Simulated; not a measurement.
# Angle-resolved view of monolayer MgIn2Se4, part 4 of 4

How far below the vacuum do the levels of monolayer MgIn2Se4 lie, and where along the normal do they sit?

DFT, PBEsol, plane-wave PAW, default files, scalar-relativistic (the session's first sound run).

So far, ionisation potential, upper face (eV): step 3 (relaxing the atoms, PBEsol) 5.37; step 4 (layer-resolved bands, DOS and potential, PBEsol) 5.37; step 5 (with spin–orbit coupling, PBEsol spin-orbit) 5.26.

### 6. Before relaxation (continued)

From the valence-band maximum. Table of planar mean, electrostatic potential by z:

| z (Å) | planar mean, electrostatic potential (eV) |
| --- | --- |
| 0 | 5.30 |
| 1 | 5.30 |
| 2 | 5.30 |
| 3 | 5.30 |
| 4 | 5.30 |
| 5 | 5.28 |
| 6 | 4.87 |
| 7 | -0.751 |
| 8 | -6.04 |
| 9 | -5.53 |
| 10 | 3.22 |
| 11 | -0.362 |
| 12 | -2.48 |
| 13 | -3.03 |
| 14 | -0.584 |
| 15 | 3.27 |
| 16 | -4.41 |
| 17 | -6.90 |
| 18 | -1.39 |
| 19 | 4.65 |
| 20 | 5.27 |
| 21 | 5.30 |
| 22 | 5.30 |
| 23 | 5.30 |
| 24 | 5.30 |

Spectra as before, but with a recipe of its own (widths, and in some runs the light), which changes peak heights and what is resolved: Gaussian 0.6 eV, Lorentzian 0.2 eV plus 0 times the binding energy, linear light, analyser at 54.7°, emission 30° from the normal, Fermi edge at 300 K; some photon energies differ too.

Levels are drawn here with a half width of 0.1 eV, so heights of A(k,E) don't compare between steps with other widths.

The two runs compared:

| quantity | this run | base run | difference |
| --- | --- | --- | --- |
| ionisation potential, upper face (eV) | 5.3034 | 5.3741 | -0.0707 |
| upper vacuum level less the lowest empty level (Kohn–Sham affinity) (eV) | 4.6218 | 4.614 | 0.00780 |
| gap on the k-mesh (eV) | 0.68162 | 0.76016 | -0.0785 |

The two runs differ clearly in the gap on the k-mesh: 0.682 eV against 0.760 eV.

### 7. Another try

In this try the input is made faulty on purpose, to show what that does.

This step: DFT, PBEsol, plane-wave PAW, default files, scalar-relativistic; changed: kpoints.mp_grid.grid = [1, 1, 1], scf.max_iter = 75.

File input.yaml:

```yaml
crystal:
  lattice:
    - [4.0919282002, 0.0, 0.0]
    - [-2.0459641001, 3.5437137718, 0.0]
    - [0.0, 0.0, 25.135285133]
  atoms:
    - { symbol: Se, position: [0.6666666667, 0.3333333333, 0.6984105407] }
    - { symbol: In, position: [0.3333333333, 0.6666666667, 0.6507639975] }
    - { symbol: Se, position: [0.3333333333, 0.6666666667, 0.5515319749] }
    - { symbol: Mg, position: [0.6666666667, 0.3333333333, 0.5] }
    - { symbol: Se, position: [0.0, 0.0, 0.4484680251] }
    - { symbol: In, position: [0.0, 0.0, 0.3492360025] }
    - { symbol: Se, position: [0.6666666667, 0.3333333333, 0.3015894593] }
kpoints:
  mp_grid: { grid: [1, 1, 1] }
scf:
  occupations: { method: fermi_dirac, width: 0.02 }
  n_extra_bands: 8
  max_iter: 75
hamiltonian:
  xc: pbesol
  pseudopotentials: { kind: paw }
output:
  forces: true
  write_potential: true
  volumetric_format: []
  dos:
    projected: true
    de: 0.05
    e_range: [-30, 12]
    method: { smearing: { sigma: 0.12, scheme: gaussian } }
```

Command:

```
dft run input.yaml --threads 4 --pin off --max-ram 8192MiB --backend cpu --events-out ev --progress --plain --runs-dir out
```

Numbers of over 12 decimals in the logs are rounded to 6 here.

Log:

```text
[...]
Crystal: 7 atoms, lattice volume = 364.477 Å³
Basis set: ecut = 420 eV, 7093 PW (Γ), exchange–correlation on 60×60×360 points (8 copies of the dense FFT grid, shifted against one another)
Bands: 58, of which v1, the nominal top of the filled ones, is band 50 counted from 1 (49 counted from 0)
Symmetry: 12 space group operations
[...]
k-points: 1
[...]
SCF iter   1: F=—  HF=-34645.230967 eV  |F-HF|=—  |Δ(HF+E_count)|=         —  Δρ=2.66e-2  dr2=3.97e0  ethr=1.77e-3  ⟨swp⟩=8.0  Hψ=216  notcnv=0
[...]
SCF iter   9: F=-34644.328273 eV  HF=-34644.328273 eV  |F-HF|=8.50e-8  |Δ(HF+E_count)|=   1.59e-6  Δρ=4.04e-6  dr2=7.91e-8  ethr=1.00e-10  ⟨swp⟩=18.0  Hψ=503  notcnv=0
SCF 1 converged in 9 iterations: F = -34644.328273 eV  dr2 = 7.91e-8
[...]
SCF converged after 9 iterations
Free energy (F): -34644.328273 eV
[...]
Internal energy: -34644.328273 eV  (E = F + TS)
E sigma→0 (E₀):  -34644.328273 eV
Entropy (-TS):   -0.000000 eV (-0.000 meV/atom)
Fermi energy:    1.448608 eV
[...]
--- Forces (eV/Å), atoms counted from 1 ---
  atom   1  Se    -0.00000000    -0.00000000     2.62648559
  atom   2  In    -0.00000000     0.00000000    -1.72873606
  atom   3  Se    -0.00000000     0.00000000    -1.30440489
  atom   4  Mg     0.00000000     0.00000000     0.00000000
  atom   5  Se     0.00000000    -0.00000000     1.30440489
  atom   6  In    -0.00000000    -0.00000000     1.72873606
  atom   7  Se     0.00000000     0.00000000    -2.62648559
  max |Σ_I F_I| component: 3.55e-26 eV/Å
--- Band table (eV) ---
  k-point 0: bands = [... 46 lower, 0.6098, 0.6098, 1.1123, 1.1123, 1.7711, 2.1277, 4.2774, 5.2277, ... 4 higher]
```

It took 1.2 s on 4 threads of Arm Neoverse V1, shared host; peak memory 0.47 GiB.

Residual by cycle:

cycle, log10 residual and a bar from the least value:
```
        1        0.6 ##############################
        2       -0.2 ###########################
        3       -0.2 ###########################
        4       -0.7 #########################
        5       -1.9 ####################
        6       -3.5 ##############
        7       -4.7 #########
        8       -5.9 #####
        9       -7.1
```

The run finished. A setting was moved off its sound value on purpose, so it serves as a test and not as the result.

The fault put into the input: one k-point for a small cell (kpoints.mp_grid.grid = [1, 1, 1]).

The two runs compared:

| quantity | this run | sound run | difference |
| --- | --- | --- | --- |
| free energy (eV) | -34644.33 | -34664.68 | 20.3 |
| energy at zero smearing (eV) | -34644.33 | -34664.68 | 20.3 |
| Fermi energy (eV) | 1.4486 | 1.2125 | 0.236 |
| gap on the k-mesh (eV) | 0.65876 | 0.76016 | -0.101 |
| share of occupied states in no projected shell (of the occupied states in the window) | 0.0071 | 0.0056 | 0.00150 |
| ionisation potential, upper face (eV) | 5.3922 | 5.3741 | 0.0181 |
| upper vacuum level less the lowest empty level (Kohn–Sham affinity) (eV) | 4.7335 | 4.614 | 0.120 |
| ionisation potential, lower face (eV) | 5.3922 | 5.3741 | 0.0181 |

The two runs differ clearly in the gap on the k-mesh: 0.659 eV against 0.760 eV.

### 8. Results

```yaml
ionisation_potential: 5.37 eV
electron_affinity_kohn_sham: 4.61 eV
```

In words: The valence top of monolayer MgIn2Se4 lies 5.37 eV below the vacuum and the lowest empty level 4.61 eV without spin–orbit coupling (5.26 and 4.61 eV with it). The gap on the path is nearly direct (the least direct gap, at Γ, is within 0.03 eV); with spin–orbit coupling it is direct at Γ, 0.65 eV. The scalar-relativistic gap is 0.45 eV wider than in the crystal as given, the usual direction, since the bands that disperse along the stacking narrow in few sheets; relaxation of the sheet may add to it. At 21.2 eV the valence spectrum has its highest listed peaks within 10.1 eV at 2.1 eV (Se 4p), 2.9 eV (Se 4p) and 5.6 eV (Se 4p). At 1486.7 eV the valence spectrum has its highest listed peaks within 13 eV at 2.0 eV (Se 4p), 2.9 eV (Se 4p), 5.6 eV (Se 4p) and 12.1 eV (Se 4s), and the deeper In 4d line at 14.4 eV is higher still (without the spin–orbit splitting that a measurement shows). The shell named is the one with most of the intensity, cross sections included, not always the one with most states there. In the main run, from 1486.7 eV towards hard X-rays the Se 4s share grows by 18 points, as its cross section falls more slowly with photon energy than those of the shells it gains on. With spin-orbit coupling on, the ionisation potential moves from 5.37 to 5.26 eV. With the starting positions, the ionisation potential moves from 5.37 to 5.30 eV. The structure comes from a computed Materials Project entry, not from a measurement. The in-plane lattice is the parent's, not this functional's own, and band edges are sensitive to such strain. Semilocal functionals put filled localised shells such as In 4d too near the top of the filled states. The affinity uses the Kohn–Sham gap, which is too small, so the true affinity is lower and the true ionisation potential usually higher.

[Logs are printed without paths, hosts, clocks, repeated set-up lines and the standing remarks that a program may print on its own settings, such as how far it seeks lower states.]

[Hosts, paths, dates, database ids (printed as entryN), source tags and the programs' standing remarks are cut or masked in the printed files.]

[Maps of the electrostatic potential energy from the program leave out the sawtooth potential of an applied field or a dipole correction, so their vacuum need not be flat; work functions include it.]
